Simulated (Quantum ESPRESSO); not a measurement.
# Angle-resolved view of the (100) face of bcc Cs (6-atom slab), part 5 of 6

Wanted: the bands by layer, the work function or ionisation potential, and valence spectra of the (100) face of bcc Cs (6-atom slab). Spin–orbit coupling is left out of the bands unless a step names it.

Quantum ESPRESSO 7.5; DFT, PBEsol, plane waves, ultrasoft GBRV pseudopotentials, scalar-relativistic.

So far, work function, upper face (eV): step 5 (planar potential and vacuum level) 2.00.

## Step 6: Projected DOS and spectra (continued)

Share of each shell in the spectrum's area (%), by photon energy:

| shell | 21.2 eV | 60 eV | 600 eV | 1486.7 eV | 9251.7 eV |
| --- | --- | --- | --- | --- | --- |
| Cs 5s | 0.0 | 18.9 | 27.1 | 26.3 | 39.0 |
| Cs 5p | 99.2 | 79.5 | 71.6 | 72.7 | 60.0 |

Cross sections used, in Mb an electron:

| shell | 21.2 eV | 60 eV | 600 eV | 1486.7 eV | 9251.7 eV |
| --- | --- | --- | --- | --- | --- |
| Cs 5s | - | 0.069 | 0.0057 | 0.0013 | 3.8e-5 |
| Cs 5p | 4.1 | 0.10 | 0.0049 | 0.0011 | 1.9e-5 |

At the Fermi level the DOS is 7.27 states/eV a cell, and on the broadened curves Cs 5d holds 36 % of the total there.

## Step 7: Bands by layer

The bands are solved at chosen points on the fixed potential, and their plane-wave coefficients give each state's share by layer.

The input, bands.in:

```
&control
  calculation = 'bands'
  prefix = 'pes'
  outdir = './tmp'
  pseudo_dir = './pp'
  verbosity = 'high'
/
&system
  ibrav = 0
  nat = 6
  ntyp = 1
  ecutwfc = 40.0
  ecutrho = 200.0
  occupations = 'smearing'
  nbnd = 61
  smearing = 'fd'
  degauss = 0.00367
/
&electrons
  conv_thr = 3.6e-08
  mixing_beta = 0.3
  electron_maxstep = 120
  mixing_mode = 'local-TF'
  diago_full_acc = .true.
/
ATOMIC_SPECIES
Cs 132.9055 cs_pbesol_v1.uspp.F.UPF
CELL_PARAMETERS angstrom
 6.066999760 0.000000000 0.000000000
 0.000000000 6.066999760 0.000000000
 0.000000000 0.000000000 28.167496400
ATOMIC_POSITIONS crystal
Cs 1.000000000 1.000000000 0.769237660
Cs 0.500000000 0.500000000 0.661542620
Cs 1.000000000 1.000000000 0.553847570
Cs 0.500000000 0.500000000 0.446152520
Cs 1.000000000 1.000000000 0.338457470
Cs 0.500000000 0.500000000 0.230762420
K_POINTS crystal
48
 0.50000000 0.50000000 0.00000000 1
 0.47500000 0.47500000 0.00000000 1
 0.45000000 0.45000000 0.00000000 1
 0.42500000 0.42500000 0.00000000 1
 0.40000000 0.40000000 0.00000000 1
 0.37500000 0.37500000 0.00000000 1
 ! [... 40 more points ...]
 0.50000000 0.42857143 0.00000000 1
 0.50000000 0.46428571 0.00000000 1
```

Started as:

```console
> OMP_NUM_THREADS=1 mpirun -n 4 pw.x -nk 4 -in bands.in > bands.out
```

What it wrote:

```text
[banner, memory and clock lines left out]
Program PWSCF v.7.5 starts

          URL

     Atomic positions and unit cell read from directory:
     ./tmp/pes.save/

     Message from routine setup:
     using ibrav=0 with symmetry is DISCOURAGED, use correct ibrav instead

     G-vector sticks info

     bravais-lattice index     =            0
     lattice parameter (alat)  =      11.4650  a.u.
     unit-cell volume          =    6996.6928 (a.u.)^3
     number of atoms/cell      =            6
     number of atomic types    =            1
     number of electrons       =        54.00
     number of Kohn-Sham states=           61
     kinetic-energy cutoff     =      40.0000  Ry
     charge density cutoff     =     200.0000  Ry
     Exchange-correlation= SLA  PW   PSX  PSC
                           (   1   4  10   8   0   0   0)

     celldm(1)=  11.464968  celldm(2)=   0.000000  celldm(3)=   0.000000
     celldm(4)=   0.000000  celldm(5)=   0.000000  celldm(6)=   0.000000

     crystal axes: (cart. coord. in units of alat)
               a(1) = (   1.000000   0.000000   0.000000 )
               a(2) = (   0.000000   1.000000   0.000000 )
               a(3) = (   0.000000   0.000000   4.642739 )

     reciprocal axes: (cart. coord. in units 2 pi/alat)
               b(1) = (  1.000000  0.000000  0.000000 )
               b(2) = (  0.000000  1.000000  0.000000 )
               b(3) = (  0.000000  0.000000  0.215390 )

     PseudoPot. # 1 for Cs read from file:
     ./pp/cs_pbesol_v1.uspp.F.UPF
     Pseudo is Ultrasoft + core correction, Zval =  9.0
     Generated by new atomic code, or converted to UPF format
     Using radial grid of  905 points,  6 beta functions with:
                l(1) =   0
                l(2) =   0
                l(3) =   1
                l(4) =   1
                l(5) =   2
                l(6) =   2
     Q(r) pseudized with  6 coefficients,  rinner =    1.500   1.500   1.500
                                                       1.500   1.500

     atomic species   valence    mass     pseudopotential
     Cs                9.00   132.90550     Cs( 1.00)

     16 Sym. Ops., with inversion, found ( 8 have fractional translation)

                                    s                        frac. trans.

      isym =  1     identity

 cryst.   s( 1) = (     1          0          0      )
                  (     0          1          0      )
                  (     0          0          1      )

 cart.    s( 1) = (  1.0000000  0.0000000  0.0000000 )
                  (  0.0000000  1.0000000  0.0000000 )
                  (  0.0000000  0.0000000  1.0000000 )

      isym =  2     180 deg rotation - cart. axis [0,0,1]

 cryst.   s( 2) = (    -1          0          0      )
                  (     0         -1          0      )
                  (     0          0          1      )

 cart.    s( 2) = ( -1.0000000  0.0000000  0.0000000 )
                  (  0.0000000 -1.0000000  0.0000000 )
                  (  0.0000000  0.0000000  1.0000000 )

      isym =  3     180 deg rotation - cart. axis [0,1,0]

 cryst.   s( 3) = (    -1          0          0      )    f =( -0.5000000 )
                  (     0          1          0      )       ( -0.5000000 )
                  (     0          0         -1      )       ( -0.0000001 )

 cart.    s( 3) = ( -1.0000000  0.0000000  0.0000000 )    f =( -0.5000000 )
                  (  0.0000000  1.0000000  0.0000000 )       ( -0.5000000 )
                  (  0.0000000  0.0000000 -1.0000000 )       ( -0.0000004 )

      isym =  4     180 deg rotation - cart. axis [1,0,0]

 cryst.   s( 4) = (     1          0          0      )    f =( -0.5000000 )
                  (     0         -1          0      )       ( -0.5000000 )
                  (     0          0         -1      )       ( -0.0000001 )

 cart.    s( 4) = (  1.0000000  0.0000000  0.0000000 )    f =( -0.5000000 )
                  (  0.0000000 -1.0000000  0.0000000 )       ( -0.5000000 )
                  (  0.0000000  0.0000000 -1.0000000 )       ( -0.0000004 )

      isym =  5     180 deg rotation - cart. axis [1,1,0]

 cryst.   s( 5) = (     0          1          0      )    f =( -0.5000000 )
                  (     1          0          0      )       ( -0.5000000 )
                  (     0          0         -1      )       ( -0.0000001 )

 cart.    s( 5) = (  0.0000000  1.0000000  0.0000000 )    f =( -0.5000000 )
                  (  1.0000000  0.0000000  0.0000000 )       ( -0.5000000 )
                  (  0.0000000  0.0000000 -1.0000000 )       ( -0.0000004 )

      isym =  6     180 deg rotation - cart. axis [1,-1,0]

 cryst.   s( 6) = (     0         -1          0      )    f =( -0.5000000 )
                  (    -1          0          0      )       ( -0.5000000 )
                  (     0          0         -1      )       ( -0.0000001 )

 cart.    s( 6) = (  0.0000000 -1.0000000  0.0000000 )    f =( -0.5000000 )
                  ( -1.0000000  0.0000000  0.0000000 )       ( -0.5000000 )
                  (  0.0000000  0.0000000 -1.0000000 )       ( -0.0000004 )

      isym =  7      90 deg rotation - cart. axis [0,0,-1]

 cryst.   s( 7) = (     0         -1          0      )
                  (     1          0          0      )
                  (     0          0          1      )

 cart.    s( 7) = (  0.0000000  1.0000000  0.0000000 )
                  ( -1.0000000  0.0000000  0.0000000 )
                  (  0.0000000  0.0000000  1.0000000 )

      isym =  8      90 deg rotation - cart. axis [0,0,1]

 cryst.   s( 8) = (     0          1          0      )
                  (    -1          0          0      )
                  (     0          0          1      )

 cart.    s( 8) = (  0.0000000 -1.0000000  0.0000000 )
                  (  1.0000000  0.0000000  0.0000000 )
                  (  0.0000000  0.0000000  1.0000000 )

      isym =  9     inversion

 cryst.   s( 9) = (    -1          0          0      )    f =( -0.5000000 )
[...]
cart.    s( 9) = ( -1.0000000  0.0000000  0.0000000 )    f =( -0.5000000 )
[...]
isym = 10     inv. 180 deg rotation - cart. axis [0,0,1]

 cryst.   s(10) = (     1          0          0      )    f =( -0.5000000 )
[...]
cart.    s(10) = (  1.0000000  0.0000000  0.0000000 )    f =( -0.5000000 )
[...]
isym = 11     inv. 180 deg rotation - cart. axis [0,1,0]

 cryst.   s(11) = (     1          0          0      )
[...]
cart.    s(11) = (  1.0000000  0.0000000  0.0000000 )
[...]
isym = 12     inv. 180 deg rotation - cart. axis [1,0,0]

 cryst.   s(12) = (    -1          0          0      )
[...]
k(   14) = (   0.1750000   0.1750000   0.0000000), wk =   0.0416667
        k(   15) = (   0.1500000   0.1500000   0.0000000), wk =   0.0416667
        k(   16) = (   0.1250000   0.1250000   0.0000000), wk =   0.0416667
[...]
cryst. coord.
[...]
k(   41) = (   0.5000000   0.2142857   0.0000000), wk =   0.0416667
        k(   42) = (   0.5000000   0.2500000   0.0000000), wk =   0.0416667
        k(   43) = (   0.5000000   0.2857143   0.0000000), wk =   0.0416667
        k(   44) = (   0.5000000   0.3214286   0.0000000), wk =   0.0416667
        k(   45) = (   0.5000000   0.3571429   0.0000000), wk =   0.0416667
        k(   46) = (   0.5000000   0.3928571   0.0000000), wk =   0.0416667
        k(   47) = (   0.5000000   0.4285714   0.0000000), wk =   0.0416667
        k(   48) = (   0.5000000   0.4642857   0.0000000), wk =   0.0416667

     Dense  grid:   334227 G-vectors     FFT dimensions: (  54,  54, 240)

     Smooth grid:   239123 G-vectors     FFT dimensions: (  48,  48, 216)

     Dynamical RAM for                 wfc:      27.82 MB

     Dynamical RAM for     wfc (w. buffer):      27.82 MB

     Dynamical RAM for           str. fact:       5.10 MB

     Dynamical RAM for           local pot:       0.00 MB

     Dynamical RAM for          nlocal pot:      49.26 MB

     Dynamical RAM for                qrad:       1.14 MB

     Dynamical RAM for          rho,v,vnew:      31.32 MB

     Dynamical RAM for           G-vectors:      20.95 MB

     Dynamical RAM for          h,s,v(r/c):       0.68 MB

     Dynamical RAM for          <psi|beta>:       0.10 MB

     Dynamical RAM for                 psi:      55.64 MB

     Dynamical RAM for                hpsi:      55.64 MB

     Dynamical RAM for                spsi:      55.64 MB

     Dynamical RAM for      wfcinit/wfcrot:      55.73 MB

     Dynamical RAM for           addusdens:     248.62 MB

     The potential is recalculated from file :
     ./tmp/pes.save/charge-density

     negative rho (up, down):  1.967E-05 0.000E+00
     Starting wfcs are   78 randomized atomic wfcs

     Band Structure Calculation
     Davidson diagonalization with overlap

     Computing kpt #:     1  of    12 on this pool

     Computing kpt #:     2  of    12 on this pool
     c_bands:  1 eigenvalues not converged

     Computing kpt #:     3  of    12 on this pool
     c_bands:  1 eigenvalues not converged

     Computing kpt #:     4  of    12 on this pool

     Computing kpt #:     5  of    12 on this pool

     Computing kpt #:     6  of    12 on this pool

     Computing kpt #:     7  of    12 on this pool

     Computing kpt #:     8  of    12 on this pool

     Computing kpt #:     9  of    12 on this pool

     Computing kpt #:    10  of    12 on this pool

     Computing kpt #:    11  of    12 on this pool

     Computing kpt #:    12  of    12 on this pool

     ethr =  6.67E-11,  avg # of iterations = 98.1

     End of band structure calculation

          k = 0.5000 0.5000 0.0000 ( 29912 PWs)   bands (ev):

   -23.3372 -23.3371 -23.0089 -23.0089 -22.9967 -22.9967 -10.1216 -10.1216
   -10.1120 -10.1120 -10.1120 -10.1120  -9.8592  -9.8592  -9.8126  -9.8126
    -9.7911  -9.7911  -9.7772  -9.7772  -9.7646  -9.7646  -9.7350  -9.7350
     0.9574   0.9574   1.2761   1.2761   1.6798   1.6798   1.7174   1.7174
     1.7210   1.7210   1.8039   1.8039   2.0062   2.0062   2.2753   2.2753
     2.5674   2.5674   2.5822   2.5822   2.8956   2.8956   3.5534   3.5534
     3.9695   3.9695   4.0503   4.0503   4.2660   4.2660   4.5001   4.5001
     4.5355   4.5355   4.7300   4.7300   4.7528

          k = 0.4750 0.4750 0.0000 ( 29850 PWs)   bands (ev):

   -23.3372 -23.3372 -23.0090 -23.0089 -22.9967 -22.9967 -10.1217 -10.1217
   -10.1119 -10.1118 -10.1118 -10.1118  -9.8589  -9.8587  -9.8141  -9.8124
    -9.7920  -9.7894  -9.7775  -9.7771  -9.7645  -9.7634  -9.7353  -9.7350
     0.9332   0.9645   1.2447   1.2823   1.6392   1.6844   1.7159   1.7205
     1.7343   1.7385   1.8044   1.8230   1.9888   2.0076   2.2681   2.2775
     2.5434   2.5685   2.5697   2.5851   2.9246   2.9293   3.5685   3.5744
     3.9677   3.9691   4.0300   4.0556   4.2351   4.2585   4.4752   4.5157
     4.5293   4.5643   4.7153   4.7237   4.7482

          k = 0.4500 0.4500 0.0000 ( 29812 PWs)   bands (ev):

   -23.3372 -23.3372 -23.0090 -23.0089 -22.9967 -22.9967 -10.1220 -10.1220
   -10.1114 -10.1114 -10.1113 -10.1112  -9.8582  -9.8573  -9.8176  -9.8120
[...]
4.5113   4.6085   4.6793   4.7050   4.7351

          k = 0.4250 0.4250 0.0000 ( 29846 PWs)   bands (ev):

[...]
4.4839   4.6345   4.6542   4.6753   4.7095

          k = 0.4000 0.4000 0.0000 ( 29882 PWs)   bands (ev):

[...]
4.4505   4.5870   4.6291   4.6610   4.6666

          k = 0.3750 0.3750 0.0000 ( 29872 PWs)   bands (ev):

[...]
4.4355   4.5369   4.5739   4.6000   4.6141

          k = 0.3500 0.3500 0.0000 ( 29884 PWs)   bands (ev):

[...]
4.4801   4.5076   4.5307   4.5390   4.5511

          k = 0.3250 0.3250 0.0000 ( 29880 PWs)   bands (ev):

[...]
4.4360   4.4447   4.4625   4.4801   4.5353

          k = 0.3000 0.3000 0.0000 ( 29880 PWs)   bands (ev):

[...]
4.3764   4.3767   4.3992   4.4023   4.4823

          k = 0.2750 0.2750 0.0000 ( 29876 PWs)   bands (ev):

[...]
4.3371   4.3443   4.3553   4.3639   4.4613

          k = 0.2500 0.2500 0.0000 ( 29906 PWs)   bands (ev):

[...]
4.3246   4.3273   4.3373   4.3470   4.4292

          k = 0.2250 0.2250 0.0000 ( 29930 PWs)   bands (ev):

[...]
4.2957   4.3068   4.3327   4.3579   4.4284

          k = 0.2000 0.2000 0.0000 ( 29918 PWs)   bands (ev):

[...]
4.2649   4.2881   4.2945   4.3399   4.4852

          k = 0.1750 0.1750 0.0000 ( 29930 PWs)   bands (ev):

[...]
4.2343   4.2509   4.2686   4.3419   4.5243

          k = 0.1500 0.1500 0.0000 ( 29917 PWs)   bands (ev):

[...]
4.1997   4.2343   4.2495   4.3558   4.5248

          k = 0.1250 0.1250 0.0000 ( 29929 PWs)   bands (ev):

[...]
4.1901   4.2138   4.2328   4.3795   4.4751

[...]
k = 0.5000 0.2143 0.0000 ( 29834 PWs)   bands (ev):

[...]
4.4567   4.4567   4.5952   4.5952   4.6958

          k = 0.5000 0.2500 0.0000 ( 29828 PWs)   bands (ev):

[...]
4.4527   4.4527   4.5647   4.5647   4.6853

          k = 0.5000 0.2857 0.0000 ( 29854 PWs)   bands (ev):

[...]
4.4536   4.4536   4.5460   4.5460   4.6683

          k = 0.5000 0.3214 0.0000 ( 29866 PWs)   bands (ev):

[...]
4.4632   4.4632   4.5634   4.5634   4.6649

          k = 0.5000 0.3571 0.0000 ( 29870 PWs)   bands (ev):

[...]
4.4925   4.4925   4.6061   4.6061   4.6712

          k = 0.5000 0.3929 0.0000 ( 29848 PWs)   bands (ev):

[...]
4.5402   4.5402   4.6553   4.6553   4.6846

          k = 0.5000 0.4286 0.0000 ( 29848 PWs)   bands (ev):

[...]
3.9660   3.9660   4.0297   4.0297   4.1930   4.1930   4.4780   4.4780
     4.5643   4.5643   4.6923   4.6923   4.7157

          k = 0.5000 0.4643 0.0000 ( 29838 PWs)   bands (ev):

   -23.3372 -23.3372 -23.0089 -23.0089 -22.9967 -22.9967 -10.1217 -10.1217
   -10.1120 -10.1120 -10.1116 -10.1116  -9.8588  -9.8588  -9.8133  -9.8133
    -9.7907  -9.7907  -9.7773  -9.7773  -9.7639  -9.7639  -9.7352  -9.7352
     0.9485   0.9485   1.2628   1.2628   1.6598   1.6598   1.7255   1.7256
     1.7300   1.7300   1.8150   1.8150   1.9986   1.9986   2.2729   2.2729
     2.5548   2.5548   2.5779   2.5779   2.9278   2.9278   3.5718   3.5718
     3.9694   3.9694   4.0434   4.0434   4.2423   4.2423   4.4925   4.4925
     4.5516   4.5516   4.7191   4.7191   4.7460

     XML data file, pseudopotentials, collected wavefunctions

                                        0.00s GPU  (    1185 calls)
```

Run time: 12 min. Hardware: 4 MPI ranks of Intel Xeon Platinum 8488C (Sapphire Rapids), shared host; 49 min of CPU time.

A(k,E), total over k along the path and E. Zero: Fermi level.

Ten even steps from '_' (0.0 eV⁻¹) to '@' (17.1 eV⁻¹), each cell a mean:
```
******##%%@@%%##**++++++++++++++++++++++++++****######******
======------==++****************++++++++++++++==============
::::::::--::::--==**%%@@@@@@@@%%##**++======------::::::::::
====------==++++**++==------==++++************++====----====
++++++++****++++==----::::::--------==========++******++++++
####****++++====----------------------------------==++**####
--------::::::..................::::::::......::::----------
......................................::--==------::::......
________......................................______________
______________......................________________________
____________________________________________________________
____________________________________________________________
____________________________________________________________
____________________________________________________________
____________________________________________________________
____________________________________________________________
____________________________________________________________
____________________________________________________________
____________________________________________________________
____________________________________________________________
____________________________________________________________
____________________________________________________________
```
Columns: k along the path (Å⁻¹) from 0 to 1.77; rows upwards: E (eV) from -7.7 to 3.7.

[end of part 5 of 6]

[Logs are printed without paths, hosts, clocks, repeated set-up lines and the standing remarks that a program may print on its own settings, such as how far it seeks lower states.]

[Hosts, paths, dates, database ids (printed as entryN), source tags and the programs' standing remarks are cut or masked in the printed files.]

[Maps of the electrostatic potential energy from the unnamed code leave out the sawtooth potential of an applied field or a dipole correction, so their vacuum need not be flat; work functions include it.]
